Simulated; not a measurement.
## BaMgF4 (Cmc2_1): N_F, q = 0

How does the lattice of BaMgF4 (Cmc2_1) respond to N_F at charge 0, and which states lie at the filling edge? The model is a cell of 48 host atoms with 1 F taken out and 1 N put in.

Main program and level: unnamed code; plane-wave PAW DFT, PBEsol; relaxation and single points of a defect supercell.

This is a report of a sequence of runs, with most program output left out.

## 1. The structure

The cell holds 48 atoms: 8 Ba, 8 Mg, 31 F and 1 N. Its edges and angles: a = 8.183 Å, b = 11.644 Å, c = 7.564 Å, α = 90.0°, β = 105.7°, γ = 90.0°. It derives from BaMgF4 (space group Cmc2_1). Nearest the centre at fractional (0.582, 0.540, 0.327): N48 at 0.00 Å, Mg27 at 1.95 Å, Ba14 at 2.60 Å, Ba38 at 2.60 Å, F31 at 2.73 Å, F9 at 2.85 Å, F20 at 2.89 Å, F44 at 2.89 Å.

As a file:

```xyz
48
Lattice="8.1833 0.0000 0.0000 0.0000 0.0000 -11.6445 -2.0458 7.2825 0.0000" Properties=species:S:1:pos:R:3 pbc="T T T"
Ba    0.0000    5.0877   -4.9705
Ba    2.0458    2.1948   -2.0594
Mg    0.0000    1.2302   -4.7170
Mg    2.0458    6.0524   -1.8058
F     2.0458    1.1521   -4.6363
F     0.0000    6.1305   -1.7252
F     0.0000    2.8730   -3.6023
F     2.0458    4.4095   -0.6911
F     2.0458    6.8683   -5.7725
F     0.0000    0.4142   -2.8614
F     2.0458    4.8987   -3.3779
F     0.0000    2.3838   -0.4668
Ba    0.0000    5.0877  -10.7927
Ba    2.0458    2.1948   -7.8816
Mg    0.0000    1.2302  -10.5392
Mg    2.0458    6.0524   -7.6281
F     2.0458    1.1521  -10.4586
F     0.0000    6.1305   -7.5474
F     0.0000    2.8730   -9.4245
F     2.0458    4.4095   -6.5134
F     2.0458    6.8683  -11.5947
F     0.0000    0.4142   -8.6836
F     2.0458    4.8987   -9.2001
F     0.0000    2.3838   -6.2890
Ba    4.0916    5.0877   -4.9705
Ba    6.1374    2.1948   -2.0594
Mg    4.0916    1.2302   -4.7170
Mg    6.1374    6.0524   -1.8058
F     6.1374    1.1521   -4.6363
F     4.0916    6.1305   -1.7252
F     4.0916    2.8730   -3.6023
F     6.1374    4.4095   -0.6911
F     6.1374    6.8683   -5.7725
F     4.0916    0.4142   -2.8614
F     6.1374    4.8987   -3.3779
F     4.0916    2.3838   -0.4668
Ba    4.0916    5.0877  -10.7927
Ba    6.1374    2.1948   -7.8816
Mg    4.0916    1.2302  -10.5392
Mg    6.1374    6.0524   -7.6281
F     6.1374    1.1521  -10.4586
F     4.0916    6.1305   -7.5474
F     4.0916    2.8730   -9.4245
F     6.1374    4.4095   -6.5134
F     6.1374    6.8683  -11.5947
F     4.0916    0.4142   -8.6836
F     6.1374    4.8987   -9.2001
N     4.0916    2.3838   -6.2890
```

Screening for the image-charge correction: ε∞ = (2.39, 2.29, 2.36), ε0 = (8.30, 18.84, 8.73), computed on the host (DFPT, PBEsol).

The cell's shortest repeat is 7.6 Å.

The total moment is held at 2 μB.

## 2. Geometry, PBEsol

Each atom starts 0.03 Å or so off its site in a random direction. Forces are taken at one point at (¼, ¼, ¼). The moment is locked at 2 μB to get this spin state; other moments, where tried, are runs of their own.

File q0_M2.relax/input.yaml:

```yaml
crystal:
  lattice:
    - [4.09162614, 0.0, 0.0]
    - [0.0, 0.0, -5.82223004]
    - [-2.04581307, 7.28253357, 0.0]
  atoms:
    - { symbol: Ba, position: [0.34931166, 0.8537078, 0.69862332] }
    - { symbol: Ba, position: [0.65068834, 0.3537078, 0.30137668] }
    - { symbol: Mg, position: [0.08446045, 0.81016459, 0.1689209] }
    - { symbol: Mg, position: [0.91553955, 0.31016459, 0.8310791] }
    - { symbol: F, position: [0.57909845, 0.79631441, 0.15819691] }
    - { symbol: F, position: [0.42090155, 0.29631441, 0.84180309] }
    - { symbol: F, position: [0.19725258, 0.61870675, 0.39450515] }
    - { symbol: F, position: [0.80274742, 0.11870675, 0.60549485] }
    - { symbol: F, position: [0.97156269, 0.99145506, 0.94312539] }
    - { symbol: F, position: [0.02843731, 0.49145506, 0.05687461] }
    - { symbol: F, position: [0.83633294, 0.58017139, 0.67266589] }
    - { symbol: F, position: [0.16366706, 0.08017139, 0.32733411] }
  supercell: [2, 2, 1]
  defects: [{ substitution: { at: 47, symbol: "N" } }]
basis:
  ecutwfc: 420
  xc_grid: 2
hamiltonian:
  xc: pbesol
kpoints:
  mp_grid: { grid: [1, 1, 1], shift: [0.25, 0.25, 0.25] }
magnetization:
  spin_polarized: true
  initial_magnetization: 2
  spin_locking: { lock_magnetization: hard }
scf:
  occupations: { method: fixed }
  max_iter: 80
output:
  forces: true
  charged_corrections: { epsilon: [2.39, 2.29, 2.36], static_epsilon: [8.3, 18.84, 8.73] }
relax:
  f_tol: 0.03
  max_steps: 80
  random_displacement: { amplitude: 0.03, seed: 35 }
checkpoint:
  write: "../q0_M2.relax.run"
  compress: false
  write_wavefunctions: true
  write_every: 100000
```

Run with:

```
> dft run input.yaml --threads 4 --pin off --max-ram 6594MiB --backend cpu --events-out ev --progress --plain --runs-dir out
```

Elapsed: 1.8 min, on 4 threads of Arm Neoverse V1, shared host; peak memory 2 GiB; 7 min of CPU time.

Step by step:

```
step  energy less that of the first step (eV)  largest force component (eV/Å)
   1                                   0.0000                          1.1983
   2                                  -0.0469                          0.9217
   3                                  -0.2009                          0.3144
   4                                  -0.2457                          0.1466
   5                                  -0.2489                          0.0426
   6                                  -0.2503                          0.0220
```

The atoms that moved most (Å, from the sites as typed, ahead of the random displacement, the mean shift of all atoms taken out):

```
atom      dx      dy      dz  length
Ba38   0.017   0.062  -0.078   0.101
Ba14  -0.021   0.064  -0.075   0.100
 F29   0.009  -0.081   0.051   0.096
 N48   0.001   0.073  -0.037   0.081
Mg27   0.000  -0.042   0.062   0.074
Ba13  -0.001   0.068   0.021   0.071
 F43  -0.009   0.006  -0.068   0.069
  F5  -0.007  -0.039   0.056   0.069
```

The largest force component ends at 0.0220 eV/Å, within the tolerance of 0.03 eV/Å. The energy fell by 0.25 eV, counted from the randomly displaced start.

Neighbours of N48 at the end:

```
atom  distance (Å)
Mg27         2.097
Ba38         2.638
Ba14         2.640
 F31         2.773
 F44         2.837
 F20         2.838
  F9         2.958
  F5         3.012
Ba25         3.023
 F29         3.027
```

## 3. Single point on the relaxed structure

This run also reports how far each state near the gap is spread, and the spin density at the nuclei.

File q0_M2.point/input.yaml:

```yaml
crystal:
  checkpoint: "../q0_M2.relax.run"
  host: checkpoint
basis:
  ecutwfc: 420
  xc_grid: 2
hamiltonian:
  xc: pbesol
kpoints:
  mp_grid: { grid: [1, 1, 1], shift: [0.25, 0.25, 0.25] }
magnetization:
  spin_polarized: true
  initial_magnetization: 2
  spin_locking: { lock_magnetization: hard }
scf:
  occupations: { method: fermi_dirac, width: 0.01 }
  max_iter: 80
output:
  forces: true
  eigenvalues: true
  charged_corrections:
    epsilon: [2.39, 2.29, 2.36]
    static_epsilon: [8.3, 18.84, 8.73]
    defect_position: [0.584126, 0.536694, 0.336504]
  eigenstates: { localisation: true }
  populations: true
  efg: {}
  band_densities: [{ bands: [v1, v1] }, { bands: [c1, c1] }]
  write_density: true
  write_potential: true
  volumetric_format: npy
checkpoint:
  read: "../q0_M2.relax.run"
  write: "../q0_M2.point.run"
  compress: false
  write_wavefunctions: false
  write_every: 100000
```

It took 24 s on 4 threads; peak memory 1.9 GiB.

From eigenstates.tsv, first k-point; energies on the run's zero. The participation number counts the atoms that a state is spread over, of 48; bands count from 0.

```
spin  band  energy (eV)  occupation  participation  largest share on  share
down   184        3.280        1.00           21.1               F12   0.11
down   185        3.286        1.00           20.9                F7   0.10
down   186        3.303        1.00           20.4               F24   0.10
down   187        3.333        1.00           22.8               F30   0.09
down   188        3.348        1.00           23.6                F5   0.09
down   189        6.149        1.00            1.6               N48   0.78
down   190        7.189        0.00            1.6               N48   0.80
down   191        7.244        0.00            1.5               N48   0.80
down   192       11.239        0.00           41.4               F18   0.04
down   193       11.749        0.00           34.5              Ba14   0.07
down   194       11.859        0.00           31.7              Ba37   0.07
  up   186        3.298        1.00           20.1               F11   0.09
  up   187        3.328        1.00           22.2               F30   0.09
  up   188        3.343        1.00           23.9                F5   0.08
  up   189        4.434        1.00            1.7               N48   0.77
  up   190        4.479        1.00            1.7               N48   0.77
  up   191        5.225        1.00            1.6               N48   0.78
  up   192       11.217        0.00           42.0               F18   0.04
  up   193       11.727        0.00           35.0              Ba14   0.07
  up   194       11.836        0.00           32.7              Ba38   0.07
  up   195       11.967        0.00           25.3              Ba14   0.10
  up   196       12.036        0.00           26.2               Ba1   0.09
```

Under PBEsol at one point at (¼, ¼, ¼), the highest filled state is spin down, spread over 2 of 48 atoms, and the lowest empty one, 1.04 eV above it, is spin down, spread over 2 of 48 atoms.

Löwdin populations of the atoms near the centre, and their excess over far atoms of the same element, which can also hold differences between inequivalent host sites (the log counts sites from 0):

```
atom  distance from the centre (Å)  electrons  excess
 N48                          0.08      5.775       -
Mg27                          2.02      8.402   0.035
Ba38                          2.66      8.200  -0.009
Ba14                          2.66      8.200  -0.009
 F31                          2.74      7.767  -0.005
  F9                          2.88      7.769  -0.003
 F20                          2.89      7.765  -0.007
 F44                          2.89      7.766  -0.007
```

The largest moments in the atoms' spheres: N48 1.37, Ba38 0.03, Ba14 0.02, F31 0.01, F20 0.01, F44 0.01 μB.

Isotropic hyperfine couplings from the contact spin densities (Fermi contact term with core polarisation, no dipolar part), the largest:

```
atom  isotope  distance from the centre (Å)  contact spin density (e/Å³)  A (MHz)
Ba38    137Ba                          2.66                         1.65     61.1
Ba14    137Ba                          2.66                         1.65     61.0
Ba25    137Ba                          3.07                        0.596     22.1
 F44      19F                          2.89                       0.0684     21.3
 F20      19F                          2.89                       0.0652     20.3
 F19      19F                          5.21                       0.0514     16.0
 F31      19F                          2.74                       0.0347     10.8
 F46      19F                          3.08                       0.0315      9.8
  F5      19F                          2.96                       0.0197      6.1
  F9      19F                          2.88                       0.0191      5.9
```

Spin density in the ab plane at fractional z = 0.327, through the centre, with atoms of Ba and F and N within 0.45 Å of it.

Ten even steps from '0' (0.0 e/Å³) to '9' (1.2 e/Å³), each cell a mean:
```
00000000000000000000000
00000000000000000000000
00000000000000000000000
00000000000000000000000
00000000000000000000000
00000000000000000000000
00000000000000000000000
00000000000000000000000
00000000000000000000000
00000000000123210000000
00000000000289941000000
00000000000144520000000
00000000000000000000000
00000000000000000000000
00000000000000000000000
00000000000000000000000
00000000000000000000000
00000000000000000000000
00000000000000000000000
00000000000000000000000
00000000000000000000000
00000000000000000000000
00000000000000000000000
00000000000000000000000
```
Columns run along a (8.2 Å), rows up along b (11.6 Å). Atoms in or near the plane, at fractional coordinates: Ba at (0.33, 0.18), F at (0.08, 0.04), Ba at (0.32, 0.68), F at (0.08, 0.54), Ba at (0.83, 0.18), F at (0.58, 0.04), Ba at (0.83, 0.68), N at (0.58, 0.54).

Valence density in the ab plane at fractional z = 0.327, through the centre, with atoms of Ba and F and N within 0.45 Å of it. It is the smooth field of the valence electrons, not physical close to the nuclei.

Values in units of 1e0 e/Å³, 13 rows by 16 columns, each cell a mean:
```
0.2 0.4 0.2 0.1 0.0 0.0 0.0 0.1 0.2 0.4 0.2 0.1 0.0 0.0 0.0 0.1
0.4 0.8 0.4 0.1 0.1 0.1 0.1 0.1 0.4 0.8 0.4 0.1 0.1 0.1 0.1 0.1
0.9 2.4 1.0 0.2 0.2 0.3 0.2 0.2 1.0 2.5 1.0 0.2 0.2 0.3 0.2 0.2
0.2 0.2 0.2 0.6 1.1 1.0 1.1 0.5 0.2 0.2 0.2 0.5 1.1 1.0 1.1 0.6
0.2 0.2 0.2 0.6 1.1 1.0 1.1 0.5 0.2 0.3 0.2 0.5 1.1 1.0 1.1 0.6
2.5 6.7 2.3 0.3 0.2 0.3 0.2 0.3 1.3 2.7 1.4 0.3 0.2 0.3 0.2 0.3
1.3 3.4 1.2 0.1 0.0 0.0 0.0 0.2 0.8 1.8 0.9 0.2 0.0 0.0 0.0 0.1
0.1 0.2 0.1 0.1 0.0 0.1 0.0 0.1 0.1 0.2 0.1 0.1 0.0 0.1 0.0 0.0
0.9 2.3 0.9 0.2 0.1 0.1 0.1 0.1 0.8 2.1 0.9 0.1 0.1 0.1 0.1 0.1
0.6 1.2 0.6 0.3 0.6 0.8 0.6 0.3 0.5 1.3 0.6 0.3 0.6 0.8 0.6 0.3
0.1 0.1 0.1 0.6 1.2 0.8 1.3 0.6 0.1 0.1 0.1 0.6 1.2 0.8 1.2 0.7
0.8 1.8 0.8 0.4 0.8 1.0 0.8 0.3 0.7 1.8 0.8 0.3 0.8 1.0 0.8 0.4
2.8 8.1 2.8 0.3 0.1 0.1 0.1 0.3 2.8 8.2 2.9 0.2 0.1 0.1 0.1 0.2
```
Columns run along a (8.2 Å), rows up along b (11.6 Å). Atoms in or near the plane, at fractional coordinates: Ba at (0.33, 0.18), F at (0.08, 0.04), Ba at (0.32, 0.68), F at (0.08, 0.54), Ba at (0.83, 0.18), F at (0.58, 0.04), Ba at (0.83, 0.68), N at (0.58, 0.54).

Electrostatic potential energy in the ab plane at fractional z = 0.327, through the centre, with atoms of Ba and F and N within 0.45 Å of it. With pseudopotentials it is smooth inside the atoms' cores, unlike the true potential.

Ten even steps from '0' (-36 eV) to '9' (12 eV), each cell a mean:
```
98899999999998999999999
99999999999998999999999
98899999999998899999999
96579999999974699999999
84379988889963589988899
98898754468998898644468
89997410025899986300136
89987300014799985200026
99998521126899987310137
86589865578864588755678
50039998899710058988899
62159999999831279999999
98899999999988899999999
99999999999999999999999
98899999999999999999999
96589999999986799999999
83369998899962489988899
98899765568987898755578
99998520125899986310147
89997300014799985200026
99998420025899986310137
86589764468975688754578
50029988899820069988899
61149999999830279999999
```
Columns run along a (8.2 Å; values clipped at the 3rd and 97th percentile), rows up along b (11.6 Å). Atoms in or near the plane, at fractional coordinates: Ba at (0.33, 0.18), F at (0.08, 0.04), Ba at (0.32, 0.68), F at (0.08, 0.54), Ba at (0.83, 0.18), F at (0.58, 0.04), Ba at (0.83, 0.68), N at (0.58, 0.54).

## 4. One more run at this charge

The first relaxation is repeated from another random start, with a change in its input.

File q0_M2.try0/input.yaml:

```yaml
crystal:
  lattice:
    - [4.09162614, 0.0, 0.0]
    - [0.0, 0.0, -5.82223004]
    - [-2.04581307, 7.28253357, 0.0]
  atoms:
    - { symbol: Ba, position: [0.34931166, 0.8537078, 0.69862332] }
    - { symbol: Ba, position: [0.65068834, 0.3537078, 0.30137668] }
    - { symbol: Mg, position: [0.08446045, 0.81016459, 0.1689209] }
    - { symbol: Mg, position: [0.91553955, 0.31016459, 0.8310791] }
    - { symbol: F, position: [0.57909845, 0.79631441, 0.15819691] }
    - { symbol: F, position: [0.42090155, 0.29631441, 0.84180309] }
    - { symbol: F, position: [0.19725258, 0.61870675, 0.39450515] }
    - { symbol: F, position: [0.80274742, 0.11870675, 0.60549485] }
    - { symbol: F, position: [0.97156269, 0.99145506, 0.94312539] }
    - { symbol: F, position: [0.02843731, 0.49145506, 0.05687461] }
    - { symbol: F, position: [0.83633294, 0.58017139, 0.67266589] }
    - { symbol: F, position: [0.16366706, 0.08017139, 0.32733411] }
  supercell: [2, 2, 1]
  defects: [{ substitution: { at: 47, symbol: "N" } }]
basis:
  ecutwfc: 420
  xc_grid: 2
hamiltonian:
  xc: pbesol
kpoints:
  mp_grid: { grid: [1, 1, 1], shift: [0.25, 0.25, 0.25] }
magnetization:
  spin_polarized: true
  initial_magnetization: 2
  spin_locking: { lock_magnetization: hard }
scf:
  occupations: { method: gaussian, width: 0.05 }
  max_iter: 80
output:
  forces: true
  charged_corrections:
    epsilon: [2.39, 2.29, 2.36]
    static_epsilon: [8.3, 18.84, 8.73]
    defect_position: [0.584126, 0.536694, 0.336504]
relax:
  f_tol: 0.03
  max_steps: 40
  random_displacement: { amplitude: 0.03, seed: 132 }
```

Elapsed: 2.2 min, on 4 threads; peak memory 1.9 GiB.

What was changed: wide smearing. The energy moves by 0.3 meV alone, so this change doesn't matter here.

## 5. A twin run

q0_M2.try1/input.yaml, as its differences from q0_M2.try0/input.yaml of step 4:

```diff
@@ -32,3 +32,3 @@
 scf:
-  occupations: { method: gaussian, width: 0.05 }
+  occupations: { method: fixed }
   max_iter: 80
@@ -41,4 +41,4 @@
 relax:
-  f_tol: 0.03
+  f_tol: 0.2
   max_steps: 40
-  random_displacement: { amplitude: 0.03, seed: 132 }
+  random_displacement: { amplitude: 0.03, seed: 133 }
```

Wall time 1.7 min (4 threads); peak memory 1.9 GiB.

What was changed: loose forces. The energy moves by 2.3 meV alone, so this change doesn't matter here.

## 6. Summary of results

```json
{
 "charge": "0",
 "total moment": "2.00 μB, locked in the input",
 "energy gained in the first finished relaxation of this state as set up": "0.25 eV, from the randomly displaced start",
 "largest displacement from the ideal sites": "0.10 Å",
 "neighbours of N48": "Mg 2.10, Ba 2.64, Ba 2.64, F 2.77, F 2.84, F 2.84 Å",
 "move of N48 off its site": "0.08 Å",
 "highest filled state at the first k-point": "spin down, spread over 2 of 48 atoms",
 "lowest empty state at the first k-point": "1.04 eV above it, spin down, spread over 2 of 48 atoms",
 "largest moment in an atom's sphere": "1.37 μB on N48",
 "largest contact hyperfine coupling": "61 MHz (137Ba, Ba38)"
}
```

At charge 0 the cell relaxes by 0.25 eV from its start (a figure that depends in part on that start) in its first finished relaxation; after the last one (PBEsol) atoms stand up to 0.10 Å from the ideal sites; at the first k-point the highest filled state is spread over 2 of 48 atoms and the lowest empty one lies 1.04 eV above it. The energy fell by 0.250 eV from the randomly displaced start; against the sites as typed, Ba38 ends farthest off, by 0.10 Å, once the mean shift is taken out. What this leaves open: one k-point off the zone centre stands for the whole zone; the images are only 7.6 Å apart; PBEsol makes the gap too small and tends to spread out bound carriers; spin–orbit coupling, which can matter with heavy atoms, is left out.

[Logs are printed without paths, hosts, clocks, repeated set-up lines and the standing remarks that a program may print on its own settings, such as how far it seeks lower states.]

[Hosts, paths, dates, database ids (printed as entryN), source tags and the programs' standing remarks are cut or masked in the printed files.]

[A defect's name tells the site on which it was built; relaxed atoms can leave that site.]

[For some hosts the program warned that the k-mesh of the response run may be too coarse for force constants and the static dielectric constant; such warnings are not shown here.]
